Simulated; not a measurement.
Computed results, one entry a study.

## The energy per atom of La2Ti2O7 (P2_1)

The cell holds 44 atoms: 8 La, 8 Ti and 28 O. Its edges and angles: a = 7.784 Å, b = 5.562 Å, c = 13.085 Å, α = 90.0°, β = 98.6°, γ = 90.0°.

| Property | Result |
| --- | --- |
| method | plane-wave PAW DFT, r2SCAN; relaxation of a reference phase for chemical potentials; PAW set soft_1 |
| program | unnamed code |
| settings | cutoff 500 eV, 4×5×2 k-mesh, smearing width 0.01 eV, PAW set soft 1 |
| cost | 1 run, 20 min in all on 4 threads of Arm Neoverse V1, shared host (the runs of this entry) |
| formation energy from La (dhcp), Ti (hcp) and O (O2 molecule) | -3.637 eV/atom |
| volume per atom, start and end | 12.66 and 12.73 Å³ |
| cell vectors at the end, lengths | 7.784, 5.562, 13.085 Å |

The cell grew by 0.6 % in volume. From the first step to the last the energy fell by 0.033 eV, across changes of basis, and the largest move was 0.027 Å (O30 and 3 other atoms alike).

[Hosts, paths, dates, database ids (printed as entryN), source tags and the programs' standing remarks are cut or masked in the printed files.]
